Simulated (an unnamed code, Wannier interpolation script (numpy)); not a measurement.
# ZnAg: cost and accuracy of the Hall conductivities, part 2 of 2

Cheaper and tighter settings are run for ZnAg. Which results move, and what do they cost?

unnamed code; PBE, plane waves, spinors with spin–orbit coupling; Wannier interpolation.

So far. Step 8 (The state with spin–orbit coupling, the unnamed code): Against the run before, the free energy moves by 1.5 meV an atom.

## 9. The Wannier set

Level of this step: PBE plane-wave DFT on spinors with spin-orbit coupling, PAW potentials; Wannier functions (unnamed code).

The Wannier step is made anew for this run.

Trial orbitals: Zn 4s, Zn 4p, Zn 3d, Ag 5s, Ag 5p and Ag 4d (36 spinor functions). The windows are counted from the Fermi energy of the run before: outer to 39.6 eV above it, frozen to 4.0 eV.

Input file input.yaml:

```yaml
crystal:
  lattice:
    - [3.156, 0.0, 0.0]
    - [0.0, 3.156, 0.0]
    - [0.0, 0.0, 3.156]
  atoms:
    - { symbol: Zn, position: [0.5, 0.5, 0.5] }
    - { symbol: Ag, position: [0.0, 0.0, 0.0] }
kpoints:
  mp_grid: { grid: [8, 8, 8] }
scf:
  occupations: { method: fermi_dirac, width: 0.05 }
  n_extra_bands: 15
  max_iter: 120
hamiltonian:
  xc: pbe
magnetization:
  noncollinear: true
  spin_orbit: true
checkpoint:
  read: ck
output:
  wannier:
    kmesh: [5, 5, 5]
    projections:
      - { species: Zn, l: s, shell: 4 }
      - { species: Zn, l: p, shell: 4 }
      - { species: Zn, l: d, shell: 3 }
      - { species: Ag, l: s, shell: 5 }
      - { species: Ag, l: p, shell: 5 }
      - { species: Ag, l: d, shell: 4 }
    seedname: w
    disentanglement:
      window: [5.44, 54.5]
      frozen_window: [5.44, 18.85]
      conv_tol: 1.0e-07
      mix: 1.0
    minimise: true
    conv_tol: 1.0e-05
    max_iter: 1500
    write_tb: true
```

On the command line:

```console
$ dft run input.yaml --threads 4 --pin off --max-ram 9216MiB --backend cpu --events-out ev --progress --plain --runs-dir out
```

Numbers of over 12 decimals in the logs are rounded to 6 here.

Log:

```text
[...]
Crystal: 2 atoms, lattice volume = 31.435 Å³
Basis set: ecut = 420 eV, 619 PW (Γ)
Bands: 46, of which v1, the nominal top of the filled ones, is band 31 counted from 1 (30 counted from 0)
Symmetry: 48 space group operations + 48 with time reversal
[...]
k-points: 35 of 512
Projection manifold: j_resolved (fully-relativistic pseudo-atomic orbitals)
[...]
k-point 2: bands = [... 27 lower, 10.3883, 10.7627, 10.7627, 15.8662, 15.8662, 21.8476, 21.8476, 22.1417, ... 11 higher]
  k-point 34: bands = [... 27 lower, 11.1467, 16.7213, 16.7213, 18.8547, 18.8547, 19.2985, 19.2985, 19.2985, ... 11 higher]
Wannier search: line search 1 of at most 1500: gauge-dependent spread (as the search counts it) 14.5814513 Å², largest recent change 6.9e0 Å² and fall left 5.3e-2 Å² against conv_tol 1.0e-5 Å², 0 stops escaped
[key lines of the parts left out:]
SCF converged after 3 iterations
Magnetization: |M| = 0.0000 μB,  M = (+0.0000, +0.0000, +0.0000) μB
Free energy (F): -10912.110139 eV
Fermi energy:    14.852085 eV
```

Wall time 8.8 s (4 threads of AMD EPYC 9R45 (Zen 5), shared host); peak memory 0.96 GiB; 24 s of CPU time.

Read from the output:

* gauge-invariant spread: 22.58 Å²
* total spread: 28.58 Å²
* line searches of the spread: 34
* subspace iterations: 36
* mean miss of frozen states between mesh points: 0.01437 eV

The run warns that some states missed the solver's threshold; the test on the path below shows whether that reached the model.

## 10. Interpolation on dense meshes

The script again builds its own model from the overlaps and sums it.

Input file berry.in:

```
seed = w
model = projections
fermi_energy = 14.85210
temperature = 100
threads = 4
electrons = 23
meshes = 25 25 25  55 55 55  80 80 80
reduce_mesh = true
outer_window = 5.44 53.77
frozen_window = 5.44 18.85
subspace_iterations = 15
spread_steps = 150
start = atomic
l_leaves_out = 2 5  # p shells of the metals
broadening = 0.05
bands_file = bands.tsv
path = 0 0 0  0 0.5 0  0.5 0.5 0  0 0 0  0.5 0.5 0.5  0 0.5 0
check_window = 1.5
```

On the command line:

```console
$ python berry.py berry.in
```

Log:

```text
Wannier interpolation of Berry-phase quantities

 bands 84, functions 36, k-points 125 (5 5 5), neighbours 6
 states in the outer window: 64 to 74; frozen: 22 to 28
 subspace: Omega_I = 22.4405 A^2 after 15 iterations; least singular value of the projections 9.46e-02; spread descent 17 steps; share on the trial orbitals 0.9931
 total spread 36.5911 A^2
   n      centre (A)                     spread (A^2)
   1    1.5780    1.5780    1.5780     1.5011
   2    1.5780    1.5780    1.5780     1.5011
   3    1.5780    1.5780    1.5780     1.5967
   4    1.5780    1.5780    1.5780     1.5967
   5    1.5780    1.5780    1.5780     1.5967
   6    1.5780    1.5780    1.5780     1.5967
[...]
sums are averaged over 96 operations of the point group (48 with time reversal)
 Fermi level of the model for 23 electrons at 100 K: 15.0003 eV (+148 meV from the typed one)

 bands on the path within 1.5 eV of the Fermi level: miss against the run's own, r.m.s. 79.1 meV, largest 182 meV (106 levels)
 model ready after 6 s

 anomalous Hall conductivity at the Fermi level (S/cm)
   mesh            T = 0: yz          zx          xy    |  T: yz          zx          xy       seconds   points summed
   25   25   25          0.0         0.0         0.0  |         0.0         0.0         0.0       6.4     15625
   55   55   55          0.0         0.0         0.0  |         0.0         0.0         0.0       2.9      7000
   80   80   80          0.0         0.0         0.0  |         0.0         0.0         0.0       8.0     20625
 mesh 25 25 25: spin Hall z:xy x:yz y:zx     -27.1     -27.1     -27.1; orbital      96.2      96.2      96.2; Nernst   0.000   0.000   0.000
 mesh 55 55 55: spin Hall z:xy x:yz y:zx       1.1       1.1       1.1; orbital     168.4     168.4     168.4; Nernst   0.000   0.000   0.000
 mesh 80 80 80: spin Hall z:xy x:yz y:zx     -10.3     -10.3     -10.3; orbital     139.7     139.7     139.7; Nernst   0.000   0.000   0.000
 largest part removed by the averaging on the shifted mesh 25 25 25 (noise of model and mesh): ahc 0, shc 24, ohc 226

 at the Fermi level, T = 100 K: states below 22.997, density of states 0.563 /eV a cell
[...]
plasma energies xx yy zz (eV):    9.361    9.361    9.361
[...]
spin Hall conductivity ((hbar/e) S/cm); rows current, columns field
   x         0.0        0.0        0.0
             0.0        0.0      -10.3
             0.0       10.3        0.0
   y         0.0        0.0       10.3
             0.0        0.0        0.0
           -10.3        0.0        0.0
   z         0.0      -10.3        0.0
            10.3        0.0        0.0
             0.0        0.0        0.0
 orbital (atom-centred) Hall conductivity ((hbar/e) S/cm); rows current, columns field
   x         0.0        0.0        0.0
             0.0        0.0      139.7
             0.0     -139.7        0.0
   y         0.0        0.0     -139.7
             0.0        0.0        0.0
           139.7        0.0        0.0
   z         0.0      139.7        0.0
          -139.7        0.0        0.0
             0.0        0.0        0.0
[...]
done after 23 s
```

The job ended after 24 s (4 threads; peak memory 0.57 GiB).

The model misses the run's bands near the Fermi energy by more than 50 meV r.m.s. or 400 meV, so its sums are not taken as properties.

Read from the output:

* least singular value of the projections: 0.09457
* miss along the path near the Fermi energy, r.m.s.: 0.07908 eV
* miss along the path near the Fermi energy, largest: 0.1818 eV

## 11. Summary of results

| Item | Value |
| --- | --- |
| comparison | none obtained |

**Reading.** Fewer than two runs gave values that stand (420 eV, SCF 5×5×5, Wannier 4×4×4: the model missed its limits, 420 eV, SCF 7×7×7, Wannier 4×4×4: the model missed its limits and 420 eV, SCF 8×8×8, Wannier 5×5×5: the model missed its limits), so the series gives no comparison.

[Logs and program files are shortened in this print: banners, set-up blocks, solver, clock and traceback lines can be left out without a mark of their own.]

[Logs are printed without paths, hosts, clocks, repeated set-up lines and the standing remarks that a program may print on its own settings, such as how far it seeks lower states.]

[Hosts, paths, dates, database ids (printed as entryN), source tags and the programs' standing remarks are cut or masked in the printed files.]

[Where a cell is said to come from a database of computed structures, the database is the Materials Project.]

[Lattice constants of own cells that a recipe calls measured were typed without a cited source.]
